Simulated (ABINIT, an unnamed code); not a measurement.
# TlBr (Pm-3m): one start, several treatments of the self-energy, part 2 of 2

How much does the gap of TlBr (Pm-3m) depend on the approximation to the self-energy?

ABINIT 10.8.3; PBE and many-body steps on it, plane waves. Known limits of the many-body steps: not at the basis limit; no spin-orbit coupling; coarse k mesh.

So far. Step 3 (Screening, 4×4×4 mesh, 353 bands, screening to 247.6 eV): Local fields lower ε∞ by 14 %. On a Γ-centred mesh this coarse the value itself is usually too large, while a short band sum pulls it down. Step 4 (G0W0, Godby-Needs plasmon pole): The gap on the mesh goes from 1.86 eV to 3.54 eV, a correction of +1.68 eV.

## Step 5: G0W0, Hybertsen-Louie plasmon pole

Level of this step: G0W0 on PBE, plane waves, norm-conserving pseudopotentials (ABINIT).

run.abi

```
acell 3*1.0 Angstrom
rprim 
  3.980000000000 0.000000000000 0.000000000000
  0.000000000000 3.980000000000 0.000000000000
  0.000000000000 0.000000000000 3.980000000000
ntypat 2
znucl 81 35
natom 2
typat 1 2
xred 
  0.000000000000 0.000000000000 0.000000000000
  0.500000000000 0.500000000000 0.500000000000
pp_dirpath "pseudos"
pseudos "Tl.upf, Br.upf"
ecut 34
ngkpt 4 4 4
nshiftk 1
shiftk 0 0 0
kptopt 1
chksymbreak 0
istwfk *1
occopt 1
irdwfk 1
optdriver 4
nband 353
gwcalctyp 0
ecutsigx 34
symsigma 1
nkptgw 2
kptgw 
  0.5000000000 0.0000000000 0.0000000000
  0.0000000000 0.0000000000 0.0000000000
bdgw 
  17 22
  17 21
ecuteps 9.1
irdscr 1
ppmodel 2
indata_prefix "in"
outdata_prefix "out"
tmpdata_prefix "tmp"
```

The run is started by

```
> OMP_NUM_THREADS=1 mpirun -n 8 abinit run.abi > log
```

Output:

```text
.Version 10.8.3 of ABINIT. v10.8.2 released Aug 2026.

 Symmetries : space group Pm -3 m (#221); Bravais cP (primitive cubic)
[... echo of the input left out ...]
== DATASET  1 ==================================================================
-   mpi_nproc: 8, omp_nthreads: 1 (-1 if OMP is not activated)

--- !DatasetInfo
iteration_state: {dtset: 1, }
dimensions: {natom: 2, nkpt: 10, mband: 353, nsppol: 1, nspinor: 1, nspden: 1, mpw: 4068, }
cutoff_energies: {ecut:  34.0, pawecutdg:  -1.0, }
electrons: {nelect:   3.80000000E+01, charge:   0.00000000E+00, occopt:   1.00000000E+00, tsmear:   1.00000000E-02, }

 SIGMA: Calculation of the GW corrections

 Based on a program developped by R.W. Godby, V. Olevano, G. Onida, and L. Reining.
 Incorporated in ABINIT by V. Olevano, G.-M. Rignanese, and M. Torrent.
.Using double precision arithmetic ; gwpc =  8

[... cell and pseudopotentials left out ...]
--------------------------------------------------------------------------------

 ==== K-mesh for the wavefunctions ====
 Number of points in the irreducible wedge :    10
[... list of points left out ...]
 Together with 48 symmetry operations and time-reversal symmetry
 yields    64 points in the full Brillouin Zone.

 ==== Q-mesh for screening function ====
 Number of points in the irreducible wedge :    10
[... list of points left out ...]
 Together with 48 symmetry operations and time-reversal symmetry
 yields    64 points in the full Brillouin Zone.

 vcoul_init : cutoff-mode = AUXILIARY_FUNCTION
 q-points for optical limit:   1
     1)      0.000010    0.000020    0.000030
 setmesh: FFT mesh size selected  =    40x   40x   40
          total number of points  =        64000

 Number of electrons calculated from density =   38.0000; Expected =   38.0000
[...]
number of omega for Sigma on real axis              0
 max omega for Sigma on real axis  [eV]           0.00
 zcut for avoiding poles [eV]                     0.10

 EPSILON^-1 parameters (SCR file):
 dimension of the eps^-1 matrix on file            587
 dimension of the eps^-1 matrix used               587
 number of plane-waves for wavefunctions          3959
 number of bands                                   353
 number of q-points in IBZ                          10
 number of frequencies                               2
 number of real frequencies                          1
 number of imag frequencies                          1

 matrix elements of self-energy operator (all in [eV])

 Perturbative Calculation

--- !SelfEnergy_ee
iteration_state: {dtset: 1, }
kpoint     : [   0.500,    0.000,    0.000, ]
spin       : 1
KS_gap     :    1.862
QP_gap     :    3.670
Delta_QP_KS:    1.807
data: !SigmaeeData |
     Band     E0 <VxcDFT>   SigX SigC(E0)      Z dSigC/dE  Sig(E)    E-E0       E
       17   3.024 -14.779 -19.802   2.070   0.857  -0.166 -17.311  -2.532   0.491
       18   3.024 -14.779 -19.802   2.070   0.857  -0.166 -17.311  -2.532   0.491
       19   3.826 -14.940 -18.381   0.920   0.863  -0.159 -17.116  -2.176   1.650
[...]
--- !SelfEnergy_ee
iteration_state: {dtset: 1, }
kpoint     : [   0.000,    0.000,    0.000, ]
spin       : 1
KS_gap     :    8.321
QP_gap     :   10.705
Delta_QP_KS:    2.384
data: !SigmaeeData |
     Band     E0 <VxcDFT>   SigX SigC(E0)      Z dSigC/dE  Sig(E)    E-E0       E
[...]
20  10.846  -8.544  -4.214  -4.452   0.880  -0.136  -8.651  -0.107  10.739
       21  10.846  -8.544  -4.214  -4.452   0.880  -0.136  -8.651  -0.107  10.739

== END DATASET(S) ==============================================================
================================================================================

 -outvars: echo values of variables after computation  --------
           etotal      0.0000000000E+00
            nband         353
             nkpt          10
          spgroup         221
 [... the other variables as echoed above ...]

 Calculation completed.
```

This step gave:

| Quantity | Value |
| --- | --- |
| G0W0 gap on the points computed | 3.670 eV |
| starting gap on the mesh | 1.862 eV |
| k of the valence top | 0.5, 0, 0 |
| k of the conduction bottom | 0.5, 0, 0 |
| Z at the valence top | 0.863 |
| Z at the conduction bottom | 0.879 |
| least direct G0W0 gap on the computed points | 3.670 eV |

Against G0W0 in ABINIT (4×4×4 mesh, 353 bands, screening to 247.6 eV, Godby-Needs plasmon pole), the gap moves by +0.125 eV.

## Step 6: G0W0, Engel-Farid plasmon pole

run.abi: that of step 5 with these lines changed.

```diff
@@ -37,3 +37,3 @@
 irdscr 1
-ppmodel 2
+ppmodel 4
 indata_prefix "in"
```

Output:

```text
.Version 10.8.3 of ABINIT. v10.8.2 released Aug 2026.

 Symmetries : space group Pm -3 m (#221); Bravais cP (primitive cubic)
[... echo of the input left out ...]
== DATASET  1 ==================================================================
-   mpi_nproc: 8, omp_nthreads: 1 (-1 if OMP is not activated)

--- !DatasetInfo
iteration_state: {dtset: 1, }
dimensions: {natom: 2, nkpt: 10, mband: 353, nsppol: 1, nspinor: 1, nspden: 1, mpw: 4068, }
cutoff_energies: {ecut:  34.0, pawecutdg:  -1.0, }
[...]
Band     E0 <VxcDFT>   SigX SigC(E0)      Z dSigC/dE  Sig(E)    E-E0       E
[...]
20  10.846  -8.544  -4.214  -4.263   0.832  -0.202  -8.488   0.056  10.901
       21  10.846  -8.544  -4.214  -4.263   0.832  -0.202  -8.488   0.056  10.901

== END DATASET(S) ==============================================================
================================================================================

 -outvars: echo values of variables after computation  --------
           etotal      0.0000000000E+00
            nband         353
             nkpt          10
          spgroup         221
 [... the other variables as echoed above ...]

 Calculation completed.
```

This step gave:

```
G0W0 gap on the points computed              : 3.566 eV
starting gap on the mesh                     : 1.862 eV
k of the valence top                         : 0.5, 0, 0
k of the conduction bottom                   : 0.5, 0, 0
least direct G0W0 gap on the computed points : 3.566 eV
```

Against G0W0 in ABINIT (4×4×4 mesh, 353 bands, screening to 247.6 eV, Godby-Needs plasmon pole), the gap moves by +0.021 eV.

## Step 7: One-shot Hartree-Fock

This step: one-shot Hartree-Fock on PBE, plane waves, norm-conserving pseudopotentials.

run.abi: that of step 6 with these lines changed.

```diff
@@ -24,4 +24,4 @@
 optdriver 4
-nband 353
-gwcalctyp 0
+nband 23
+gwcalctyp 5
 ecutsigx 34
@@ -35,5 +35,4 @@
   17 21
-ecuteps 9.1
-irdscr 1
-ppmodel 4
+ixc_sigma 40
+fftgw 31
 indata_prefix "in"
```

Output:

```text
.Version 10.8.3 of ABINIT. v10.8.2 released Aug 2026.

 Symmetries : space group Pm -3 m (#221); Bravais cP (primitive cubic)
[... echo of the input left out ...]
== DATASET  1 ==================================================================
-   mpi_nproc: 8, omp_nthreads: 1 (-1 if OMP is not activated)

--- !DatasetInfo
iteration_state: {dtset: 1, }
dimensions: {natom: 2, nkpt: 10, mband: 23, nsppol: 1, nspinor: 1, nspden: 1, mpw: 4068, }
cutoff_energies: {ecut:  34.0, pawecutdg:  -1.0, }
[...]
Band     E0 <VxcDFT>   SigX SigC(E0)      Z dSigC/dE  Sig(E)    E-E0       E
[...]
20  10.846  -8.544  -4.214   0.000   1.000   0.000  -4.214   4.330  15.176
       21  10.846  -8.544  -4.214   0.000   1.000   0.000  -4.214   4.330  15.176

== END DATASET(S) ==============================================================
================================================================================

 -outvars: echo values of variables after computation  --------
           etotal      0.0000000000E+00
            nband          23
             nkpt          10
          spgroup         221
 [... the other variables as echoed above ...]

 Calculation completed.
```

This step gave:

```
quasiparticle gap on the points computed              : 8.583 eV
starting gap on the mesh                              : 1.862 eV
k of the valence top                                  : 0.5, 0, 0
k of the conduction bottom                            : 0.5, 0, 0
least direct quasiparticle gap on the computed points : 8.583 eV
```

Against G0W0 in ABINIT (4×4×4 mesh, 353 bands, screening to 247.6 eV, Godby-Needs plasmon pole), the gap moves by +5.038 eV.

## Step 8: The runs together

```tsv
run	mesh	bands	screening cutoff (eV)	DFT gap (eV)	gap on the mesh (eV)	direct (eV)	ε∞ used
G0W0, Godby-Needs plasmon pole	4×4×4	353	247.6	1.862	3.545	3.545	6.53
G0W0, Hybertsen-Louie plasmon pole	4×4×4	353	247.6	1.862	3.670	3.670	6.53
G0W0, Engel-Farid plasmon pole	4×4×4	353	247.6	1.862	3.566	3.566	6.53
one-shot Hartree-Fock	4×4×4	-	-	1.862	8.583	8.583	-
```

## Step 9: Summary of results

- G0W0, Godby-Needs plasmon pole: 3.545 eV
- G0W0, Hybertsen-Louie plasmon pole: 3.670 eV
- G0W0, Engel-Farid plasmon pole: 3.566 eV
- one-shot Hartree-Fock: 8.583 eV
- known limits: not at the basis limit; no spin-orbit coupling; coarse k mesh

What this shows: G0W0, Hybertsen-Louie plasmon pole: +0.125 eV against G0W0, Godby-Needs plasmon pole. G0W0, Engel-Farid plasmon pole: +0.021 eV against G0W0, Godby-Needs plasmon pole. One-shot Hartree-Fock: +5.038 eV against G0W0, Godby-Needs plasmon pole. Bare exchange alone opens the gap to 8.58 eV; against G0W0, correlation takes back 5.04 eV. Bands and cutoff are finite, so the gap is not at the basis limit. The miss can reach some tenths of an eV and take either sign; the mesh is an error of its own. In the G0W0 runs levels were corrected at 2 k points alone, so a gap called «on the mesh» is the least over those, and an edge elsewhere would be missed. The 4×4×4 mesh is coarse for this cell, which bears on the long-range parts of exchange and screening. Where an edge is built on 6p states of lead, bismuth or thallium, scalar-relativistic gaps usually stand too wide, by a few tenths to over one eV. The many-body steps are scalar-relativistic: spin-orbit coupling is not in them.

[Paths, hosts, dates, memory and timing lines, banners, echoed tables and standing remarks are left out of the program output.]

[Logs are printed without paths, hosts, clocks, repeated set-up lines and the standing remarks that a program may print on its own settings, such as how far it seeks lower states.]

[Runs of the session that timed out or met a known fault of the program may be left out.]

[Hosts, paths, dates, database ids (printed as entryN), source tags and the programs' standing remarks are cut or masked in the printed files.]

[G0W0 gaps are taken among the corrected bands and points alone; a level outside them can change the order at an edge.]

[Where the unnamed code stands beside ABINIT at settings called matched, ABINIT's density can come from a denser mesh and the files from another edition; pairs whose starting gaps differed by over 0.03 eV were left out, so agreement reads better than it is.]
